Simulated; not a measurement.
# Simulated XPS, UPS and emission spectra of BaZrS3, part 3 of 3

What would valence photoemission of BaZrS3 look like, and what sets its shape? Spin–orbit coupling is left out of the bands throughout.

unnamed code; DFT, LDA, plane-wave PAW, default files, scalar-relativistic (the session's first sound run).

So far, gap on the k-mesh (eV): step 2 (self-consistent run, DOS and bands, LDA) 0.906; step 3 (with PBEsol) 0.950.

## (4) Another set of PAW files

This step: DFT, LDA, plane-wave PAW, JTH files, scalar-relativistic (unnamed code).

Other PAW files test how much hangs on the potentials.

The input, input.yaml:

```yaml
crystal:
  lattice:
    - [7.13448881, 0.0, 0.0]
    - [0.0, 10.04182376, 0.0]
    - [0.0, 0.0, 7.0635613]
  atoms:
    - { symbol: Ba, position: [0.95697275, 0.75, 0.99124992] }
    - { symbol: Ba, position: [0.54302725, 0.25, 0.49124992] }
    - { symbol: Ba, position: [0.45697275, 0.75, 0.50875008] }
    - { symbol: Ba, position: [0.04302725, 0.25, 0.00875008] }
    - { symbol: Zr, position: [0.0, 0.5, 0.5] }
    - { symbol: Zr, position: [0.5, 0.5, 0.0] }
    - { symbol: Zr, position: [0.5, 0.0, 0.0] }
    - { symbol: Zr, position: [0.0, 0.0, 0.5] }
    - { symbol: S, position: [0.21325579, 0.53182143, 0.78661805] }
    - { symbol: S, position: [0.28674421, 0.46817857, 0.28661805] }
    - { symbol: S, position: [0.71325579, 0.96817857, 0.71338195] }
    - { symbol: S, position: [0.78674421, 0.03182143, 0.21338195] }
    - { symbol: S, position: [0.78674421, 0.46817857, 0.21338195] }
    - { symbol: S, position: [0.71325579, 0.53182143, 0.71338195] }
    - { symbol: S, position: [0.28674421, 0.03182143, 0.28661805] }
    - { symbol: S, position: [0.21325579, 0.96817857, 0.78661805] }
    - { symbol: S, position: [0.00584184, 0.75, 0.43910274] }
    - { symbol: S, position: [0.49415816, 0.25, 0.93910274] }
    - { symbol: S, position: [0.50584184, 0.75, 0.06089726] }
    - { symbol: S, position: [0.99415816, 0.25, 0.56089726] }
kpoints:
  mp_grid: { grid: [4, 2, 4] }
  band_path:
    path:
      - [0.0, 0.0, 0.0]
      - [0.5, 0.0, 0.0]
      - [0.5, 0.5, 0.0]
      - [0.0, 0.5, 0.0]
      - [0.0, 0.0, 0.0]
      - [0.0, 0.0, 0.5]
      - [0.5, 0.0, 0.5]
      - [0.5, 0.5, 0.5]
      - [0.0, 0.5, 0.5]
      - [0.0, 0.0, 0.5]
    npoints: 6
scf:
  occupations: { method: fermi_dirac, width: 0.02 }
  n_extra_bands: 40
hamiltonian:
  xc: lda
  pseudopotentials: { kind: paw, source: jth }
output:
  forces: true
  stress: true
  dos:
    projected:
      site_lists:
        Ba1: [0, 1, 2, 3]
        Zr5: [4, 5, 6, 7]
        S9: [8, 9, 10, 11, 12, 13, 14, 15]
        S17: [16, 17, 18, 19]
    de: 0.05
    e_range: [-36, 12]
    nscf_kmesh: { grid: [6, 4, 6] }
  fatbands: true
```

Launch:

```bash
$ dft run input.yaml --threads 4 --pin off --max-ram 8192MiB --backend cpu --events-out ev --progress --plain --runs-dir out
```

Numbers of over 12 decimals in the logs are rounded to 6 here.

Output:

```text
Warning: <dir> the checks of this Ba dataset prove no rule for summing its radial tables, as where they were carried onto another mesh than they were made on, and Gregory's rule is taken, under which a leading mesh point left out moves its sums only by what lay on the interval it spanned. That does not make them correct, and they differ from Quantum ESPRESSO's on this file; a re-export a fraction of a mesh step off can move them. hamiltonian.pseudopotentials.radial_quadrature: simpson_from_first_knot sums it by `pw.x`'s rule; on a PAW file no value gives `pw.x`'s numbers. What more to know: hamiltonian.pseudopotentials.radial_quadrature, in the input reference
Warning: <dir> the checks of this Zr dataset prove no rule for summing its radial tables, as where they were carried onto another mesh than they were made on, and Gregory's rule is taken, under which a leading mesh point left out moves its sums only by what lay on the interval it spanned. That does not make them correct, and they differ from Quantum ESPRESSO's on this file; a re-export a fraction of a mesh step off can move them. hamiltonian.pseudopotentials.radial_quadrature: simpson_from_first_knot sums it by `pw.x`'s rule; on a PAW file no value gives `pw.x`'s numbers. What more to know: hamiltonian.pseudopotentials.radial_quadrature, in the input reference
Warning: <dir> the checks of this S dataset prove no rule for summing its radial tables, as where they were carried onto another mesh than they were made on, and Gregory's rule is taken, under which a leading mesh point left out moves its sums only by what lay on the interval it spanned. That does not make them correct, and they differ from Quantum ESPRESSO's on this file; a re-export a fraction of a mesh step off can move them. hamiltonian.pseudopotentials.radial_quadrature: simpson_from_first_knot sums it by `pw.x`'s rule; on a PAW file no value gives `pw.x`'s numbers. What more to know: hamiltonian.pseudopotentials.radial_quadrature, in the input reference
Zr: projections on atomic orbitals take those of the free atom [Ar 3d10] 4s2 4p6 4d2 5s2 5p0, of charge +0.00 (hamiltonian.pseudopotentials.projection_atoms); the dataset's partial waves leave at most 8.9e-5 of an orbital's norm unspanned inside its sphere
[...]
Crystal: 20 atoms, lattice volume = 506.057 Å³
Basis set: ecut = 990 eV, 35871 PW (Γ)
Bands: 120, of which v1, the nominal top of the filled ones, is band 80 counted from 1 (79 counted from 0)
Symmetry: 8 space group operations
[...]
k-points: 18 of 32
[...]
SCF iter   1: F=—  HF=-49801.178231 eV  |F-HF|=—  |Δ(HF+E_count)|=         —  Δρ=5.09e-2  dr2=1.21e1  ethr=3.10e-3  ⟨swp⟩=7.9  Hψ=12179  notcnv=0  defer=110
[...]
SCF iter   9: F=-49796.999898 eV  HF=-49796.999898 eV  |F-HF|=6.64e-8  |Δ(HF+E_count)|=   1.08e-7  Δρ=3.34e-6  dr2=9.38e-8  ethr=6.25e-11  ⟨swp⟩=18.3  Hψ=19397  notcnv=0
SCF 1 converged in 9 iterations: F = -49796.999898 eV  dr2 = 9.38e-8
[...]
SCF converged after 9 iterations
Free energy (F): -49796.999898 eV
[...]
Internal energy: -49796.999898 eV  (E = F + TS)
E sigma→0 (E₀):  -49796.999898 eV
Fermi energy:    7.519079 eV
[...]
--- Forces (eV/Å), atoms counted from 1 ---
  atom   1  Ba    -0.09991086     0.00000000    -0.01299660
  atom   2  Ba     0.09991086     0.00000000    -0.01299660
  atom   3  Ba    -0.09991086    -0.00000000     0.01299660
  atom   4  Ba     0.09991086    -0.00000000     0.01299660
  atom   5  Zr     0.00000000     0.00000000    -0.00000000
  atom   6  Zr    -0.00000000     0.00000000     0.00000000
  atom   7  Zr     0.00000000    -0.00000000    -0.00000000
  atom   8  Zr     0.00000000    -0.00000000     0.00000000
  atom   9  S      0.00486205     0.00535975    -0.02219096
  atom  10  S     -0.00486205    -0.00535975    -0.02219096
  atom  11  S      0.00486205    -0.00535975     0.02219096
  atom  12  S     -0.00486205     0.00535975     0.02219096
  atom  13  S     -0.00486205    -0.00535975     0.02219096
  atom  14  S      0.00486205     0.00535975     0.02219096
  atom  15  S     -0.00486205     0.00535975    -0.02219096
  atom  16  S      0.00486205    -0.00535975    -0.02219096
  atom  17  S      0.04641562     0.00000000     0.00955824
  atom  18  S     -0.04641562     0.00000000     0.00955824
  atom  19  S      0.04641562    -0.00000000    -0.00955824
  atom  20  S     -0.04641562     0.00000000    -0.00955824
  max |Σ_I F_I| component: 2.08e-17 eV/Å
--- Stress (GPa, compression-positive) ---
       -4.405315       0.000000       0.000000
        0.000000      -4.419516       0.000000
        0.000000       0.000000      -4.478554
  P = ⅓ Tr σ = -4.4345 GPa (-44.345 kbar)
--- Band table (eV; the first three rows and the last of 18) ---
  k-point 0: bands = [... 76 lower, 6.9184, 6.9968, 7.0328, 7.0600, 7.9666, 8.0682, 8.1100, 8.2332, ... 36 higher]
  k-point 1: bands = [... 76 lower, 6.7956, 6.8764, 6.8997, 6.9305, 8.3620, 8.4323, 8.5646, 8.7174, ... 36 higher]
  k-point 2: bands = [... 76 lower, 6.5882, 6.5882, 6.7681, 6.7681, 9.0558, 9.0558, 9.1685, 9.1685, ... 36 higher]
  k-point 17: bands = [... 76 lower, 6.6971, 6.6971, 6.6971, 6.6971, 9.1564, 9.1564, 9.1564, 9.1564, ... 36 higher]
```

Run time: 11 min. Hardware: 4 threads of Arm Neoverse V2, shared host; peak memory 6.4 GiB.

Numbers from this step:

```
free energy                                    : -49796.9999 eV
Fermi energy                                   : 7.519 eV
pressure                                       : -4.434 GPa
gap on the k-mesh                              : 0.9066 eV
share of occupied states in no projected shell : 0.0021 of the occupied states in the window
gap on the path                                : 0.9066 eV
least direct gap on the path                   : 0.9066 eV
```

The electronic bands at the labelled points (eV, zero at the valence-band maximum; v1 is the highest filled band, c1 the lowest empty one):

```
  point     v4     v3     v2     v1    c1    c2    c3    c4
      Γ  -0.14  -0.06  -0.03   0.00  0.91  1.01  1.05  1.17
halfway  -0.31  -0.20  -0.13  -0.11  1.34  1.36  1.62  1.68
      X  -0.51  -0.51  -0.26  -0.26  1.96  1.96  2.10  2.10
halfway  -0.48  -0.48  -0.27  -0.27  2.03  2.03  2.15  2.15
      S  -0.34  -0.34  -0.34  -0.34  2.31  2.31  2.31  2.31
halfway  -0.35  -0.35  -0.22  -0.22  1.64  1.64  2.07  2.07
      Y  -0.26  -0.26  -0.17  -0.17  1.08  1.08  1.97  1.97
halfway  -0.22  -0.18  -0.17  -0.09  1.06  1.08  1.28  1.42
      Γ  -0.14  -0.06  -0.03   0.00  0.91  1.01  1.05  1.17
halfway  -0.26  -0.18  -0.16  -0.13  1.30  1.37  1.50  1.66
      Z  -0.47  -0.47  -0.29  -0.29  2.00  2.00  2.11  2.11
halfway  -0.59  -0.59  -0.10  -0.10  1.39  1.39  2.49  2.49
      U  -0.37  -0.37  -0.03  -0.03  1.04  1.04  2.45  2.45
halfway  -0.63  -0.63  -0.08  -0.08  1.41  1.41  2.48  2.48
      R  -0.36  -0.36  -0.36  -0.36  2.10  2.10  2.10  2.10
halfway  -0.42  -0.42  -0.29  -0.29  2.12  2.12  2.17  2.17
      T  -0.36  -0.36  -0.30  -0.30  2.27  2.27  2.28  2.28
halfway  -0.43  -0.43  -0.29  -0.29  2.07  2.07  2.14  2.14
      Z  -0.47  -0.47  -0.29  -0.29  2.00  2.00  2.11  2.11
```

Of the projections kept (Ba s, Ba p, Ba d, Zr s, Zr p, Zr d, S s, S p, not projected), the largest for each band there; the rest of the weight can lie on other orbitals:

```
point        v4        v3        v2        v1         c1         c2         c3         c4
    Γ  S p 0.88  S p 0.96  S p 0.97  S p 0.98  Zr d 0.89  Zr d 0.84  Zr d 0.85  Zr d 0.93
    X  S p 0.87  S p 0.87  S p 0.91  S p 0.91  Zr d 0.69  Zr d 0.69  Zr d 0.72  Zr d 0.72
    S  S p 0.92  S p 0.92  S p 0.92  S p 0.92  Zr d 0.69  Zr d 0.69  Zr d 0.69  Zr d 0.69
    Y  S p 0.93  S p 0.93  S p 0.89  S p 0.89  Zr d 0.91  Zr d 0.91  Zr d 0.68  Zr d 0.68
    Γ  S p 0.88  S p 0.96  S p 0.97  S p 0.98  Zr d 0.89  Zr d 0.84  Zr d 0.85  Zr d 0.93
    Z  S p 0.88  S p 0.88  S p 0.90  S p 0.90  Zr d 0.72  Zr d 0.72  Zr d 0.70  Zr d 0.70
```

The DOS has structure finer than the step of the table below, so its rows give means over 2 eV, whole bins alone (the curve runs from -28.4 to 5.84 eV). Peaks (eV: height): total -26.9: 240, -26.5: 44.0, -11.8: 49.2, -2.5: 40.4; S 3p -3.1: 17.2, -2.5: 28.4, -0.5: 23.3, -0.3: 21.6; Ba 5p -12.1: 23.1, -11.8: 43.0, -10.7: 10.7; S 3s -12.3: 7.46, -11.0: 22.5; Zr 4d -3.1: 7.87, 2.7: 16.6, 3.0: 12.8, 3.9: 8.60.

* holds the states left over by the projection beside any projected weight of its own. Table of DOS by E, zero at the valence-band maximum; means over each step; 7 of 12 lines; values in states/eV/cell:

```
E (eV)  total    S 3p   Ba 5p    S 3s    Zr 4d  Zr 5p   Ba 5d
   -26   16.0   0.199  2.6e-4  0.0573  0.00758  0.173  0.0275
   -24      0       0       0       0        0      0       0
   -22      0       0       0       0        0      0       0
   -20      0       0       0       0        0      0       0
   -18      0       0       0       0        0      0       0
   -16      0       0       0       0        0      0       0
   -14      0       0       0       0        0      0       0
   -12   14.8   0.193    9.25    3.65    0.290  0.749   0.213
   -10   9.17  0.0370    2.37    5.43    0.372  0.576   0.218
    -8      0       0       0       0        0      0       0
    -6      0       0       0       0        0      0       0
    -4   7.03    4.53       0  0.0494     1.42  0.170   0.243
    -2   18.6    13.1       0   0.154     2.86  0.866    1.07
     0   10.4    9.02       0  0.0981    0.473  0.122   0.481
     2   10.2    1.64       0   0.122     7.29  0.138   0.582
     4   11.9    1.24       0   0.747     3.83  0.301    4.41
```

The two runs compared:

```
                         quantity  this run  base run  difference
             gap on the path (eV)    0.9066    0.9063      3.0e-4
least direct gap on the path (eV)    0.9066    0.9063      3.0e-4
           gap on the k-mesh (eV)   0.90657   0.90630      2.7e-4
```

The gap on the path, least direct gap on the path and gap on the k-mesh move by 0.00 eV at most against the base run, so this change doesn't matter for them.

## (5) Other settings: hamiltonian.dispersion = "d4"

This step: DFT, LDA, plane-wave PAW, default files, scalar-relativistic; changed: hamiltonian.dispersion = "d4" (unnamed code).

Some settings are changed to see whether the read-outs move.

input.yaml: that of step 4 with these lines changed.

```diff
@@ -28,15 +28,2 @@
   mp_grid: { grid: [4, 2, 4] }
-  band_path:
-    path:
-      - [0.0, 0.0, 0.0]
-      - [0.5, 0.0, 0.0]
-      - [0.5, 0.5, 0.0]
-      - [0.0, 0.5, 0.0]
-      - [0.0, 0.0, 0.0]
-      - [0.0, 0.0, 0.5]
-      - [0.5, 0.0, 0.5]
-      - [0.5, 0.5, 0.5]
-      - [0.0, 0.5, 0.5]
-      - [0.0, 0.0, 0.5]
-    npoints: 6
 scf:
@@ -46,3 +33,4 @@
   xc: lda
-  pseudopotentials: { kind: paw, source: jth }
+  pseudopotentials: { kind: paw }
+  dispersion: d4
 output:
@@ -60,2 +48 @@
     nscf_kmesh: { grid: [6, 4, 6] }
-  fatbands: true
```

Output:

```text
Warning: the engine holds no damping parameters fitted to this dispersion correction and functional, so the run takes those fitted to pbe (hamiltonian.dispersion, under Limitations)
[...]
Crystal: 20 atoms, lattice volume = 506.057 Å³
Basis set: ecut = 420 eV, 9901 PW (Γ)
Bands: 120, of which v1, the nominal top of the filled ones, is band 80 counted from 1 (79 counted from 0)
Symmetry: 8 space group operations
[...]
k-points: 18 of 32
[...]
SCF iter   1: F=—  HF=-49906.056999 eV  |F-HF|=—  |Δ(HF+E_count)|=         —  Δρ=6.49e-3  dr2=3.24e-1  ethr=1.77e-3  ⟨swp⟩=6.2  Hψ=9855  notcnv=0  defer=324
[...]
SCF iter   6: F=-49905.984513 eV  HF=-49905.984513 eV  |F-HF|=1.19e-8  |Δ(HF+E_count)|=   1.09e-7  Δρ=3.08e-6  dr2=7.32e-8  ethr=6.25e-11  ⟨swp⟩=11.7  Hψ=14536  notcnv=0
SCF 1 converged in 6 iterations: F = -49905.984513 eV  dr2 = 7.32e-8
[...]
SCF converged after 6 iterations
Free energy (F): -49905.984513 eV
[...]
Internal energy: -49905.984513 eV  (E = F + TS)
E sigma→0 (E₀):  -49905.984513 eV
Fermi energy:    7.447531 eV
[...]
--- Forces (eV/Å), atoms counted from 1 ---
  atom   1  Ba    -0.10173121     0.00000000    -0.00565516
  atom   2  Ba     0.10173121     0.00000000    -0.00565516
  atom   3  Ba    -0.10173121     0.00000000     0.00565516
  atom   4  Ba     0.10173121     0.00000000     0.00565516
  atom   5  Zr     0.00000000     0.00000000     0.00000000
  atom   6  Zr     0.00000000     0.00000000     0.00000000
  atom   7  Zr     0.00000000     0.00000000     0.00000000
  atom   8  Zr     0.00000000     0.00000000    -0.00000000
  atom   9  S     -0.01053057     0.02151798    -0.01081134
  atom  10  S      0.01053057    -0.02151798    -0.01081134
  atom  11  S     -0.01053057    -0.02151798     0.01081134
  atom  12  S      0.01053057     0.02151798     0.01081134
  atom  13  S      0.01053057    -0.02151798     0.01081134
  atom  14  S     -0.01053057     0.02151798     0.01081134
  atom  15  S      0.01053057     0.02151798    -0.01081134
  atom  16  S     -0.01053057    -0.02151798    -0.01081134
  atom  17  S      0.06382987     0.00000000    -0.01570826
  atom  18  S     -0.06382987     0.00000000    -0.01570826
  atom  19  S      0.06382987     0.00000000     0.01570826
  atom  20  S     -0.06382987     0.00000000     0.01570826
  max |Σ_I F_I| component: 2.78e-17 eV/Å
--- Stress (GPa, compression-positive) ---
       -6.397996       0.000000       0.000000
        0.000000      -6.413179       0.000000
        0.000000       0.000000      -6.473096
  P = ⅓ Tr σ = -6.4281 GPa (-64.281 kbar)
--- Band table (eV; the first three rows and the last of 18) ---
  k-point 0: bands = [... 76 lower, 6.8419, 6.9250, 6.9620, 6.9886, 7.8949, 7.9860, 8.0378, 8.1576, ... 36 higher]
  k-point 1: bands = [... 76 lower, 6.7163, 6.8024, 6.8285, 6.8556, 8.2884, 8.3510, 8.4920, 8.6412, ... 36 higher]
  k-point 2: bands = [... 76 lower, 6.5139, 6.5139, 6.6977, 6.6977, 8.9808, 8.9808, 9.0826, 9.0826, ... 36 higher]
  k-point 17: bands = [... 76 lower, 6.6257, 6.6257, 6.6257, 6.6257, 9.0763, 9.0763, 9.0763, 9.0763, ... 36 higher]
```

The job ended after 80 s (4 threads; peak memory 2.3 GiB).

A gap read on the k-mesh alone can miss the band edges.

This step gave:

```yaml
free_energy: -49905.9845 eV
fermi_energy: 7.448 eV
pressure: -6.428 GPa
gap_on_the_k_mesh: 0.9063 eV
share_of_occupied_states_in_no_projected_shell: 0.0098 of the occupied states in the window
```

The gap on the k-mesh moves by 0.00 eV at most against the base run, as it must, since a dispersion term adds to energy and forces alone.

## (6) Summary of results

| Quantity | Value |
| --- | --- |
| least gap on the mesh and the path | 0.91 eV |
| strongest listed peak within 13 eV of the zero, at 1486.7 eV | 11.8 eV binding, mostly Ba 5p |
| strongest listed peak within 13 eV of the zero, at 21.2 eV | 2.6 eV binding, mostly Zr 4d |
| Zr 4d centre of the filled part | -3.70 eV (2.8 states an atom) |
| LDA (2.4 min on 4 threads) | gap 0.91 eV, highest Al Kα peak within 13 eV at 11.8 eV (Ba 5p) |
| PBEsol (2.4 min on 4 threads) | gap 0.95 eV, highest Al Kα peak within 13 eV at 11.7 eV (Ba 5p) |
| another set of paw files (11 min on 4 threads) | gap 0.91 eV, highest Al Kα peak within 13 eV at 11.9 eV (Ba 5p) |
| other settings (80 s on 4 threads) | gap 0.91 eV, highest Al Kα peak within 13 eV at 11.7 eV (Ba 5p) |

**Reading.** BaZrS3 is an insulator or semiconductor at the base level (gap 0.91 eV), and its valence spectrum changes with photon energy as the shells' cross sections do. At 21.2 eV the valence spectrum has its highest listed peaks within 9.25 eV at 0.7 eV (S 3p) and 2.6 eV (Zr 4d). At 1486.7 eV the valence spectrum has its highest listed peaks within 13 eV at 0.6 eV (S 3p), 2.5 eV (S 3p), 10.8 eV (S 3s) and 11.8 eV (Ba 5p), and the deeper Zr 4p line at 26.8 eV is higher still (without the spin–orbit splitting that a measurement shows). The shell named is the one with most of the intensity, cross sections included, not always the one with most states there. In the main run, from 1486.7 eV towards hard X-rays the Ba 5s share grows by 12 points, as its cross section falls more slowly with photon energy than those of the shells it gains on. With PBEsol, the gap on the path moves from 0.91 to 0.95 eV. With potentials jth, the gap on the path stays within 0.02 eV. At 21.2 eV the area is led by S 3p (53 %), at 9251.7 eV by Ba 5p (33 %), a shell that the model's window at 21.2 eV leaves out. Kohn–Sham levels aren't quasiparticle energies, so peak positions are approximate. Each run has its own recipe for the spectra (widths, photon energies, in some runs the light), so peak heights and places can differ between runs for that reason too. The structure comes from a computed Materials Project entry, not from a measurement. Semilocal Kohn–Sham gaps are too small as a rule. Runs of this task that aren't shown: a run on the same cell and settings as one shown (unnamed code). Spin–orbit coupling is left out, which matters for the heavy atoms here.

Computed beside measured:

| quantity | measured | LDA | PBEsol | LDA JTH |
| --- | --- | --- | --- | --- |
| band gap (least gap) (eV) | 1.85 | 0.91 (-0.94 eV) | 0.95 (-0.90 eV) | 0.91 (-0.94 eV) |

Cost of the run behind each value, in core time: LDA 9.7 min, PBEsol 9.5 min, LDA JTH 45 min.

Measured values from arxiv:1804.09362 (2018).

**Verdict.** The band gap is off by -0.94 eV at LDA. Local and semilocal functionals usually give gaps below the measured ones. An optical gap can lie under the band gap by the exciton's binding. Spin-orbit coupling, left out here, can change the gap with such heavy elements. Zero-point and thermal motion shift the measured gap. No cell relaxation is part of this session.

[Logs are printed without paths, hosts, clocks, repeated set-up lines and the standing remarks that a program may print on its own settings, such as how far it seeks lower states.]

[Hosts, paths, dates, database ids (printed as entryN), source tags and the programs' standing remarks are cut or masked in the printed files.]

[Maps of the electrostatic potential energy from the unnamed code leave out the sawtooth potential of an applied field or a dipole correction, so their vacuum need not be flat; work functions include it.]

[Peak lists hold at most the 14 tallest peaks of each spectrum; further lines can be left out.]
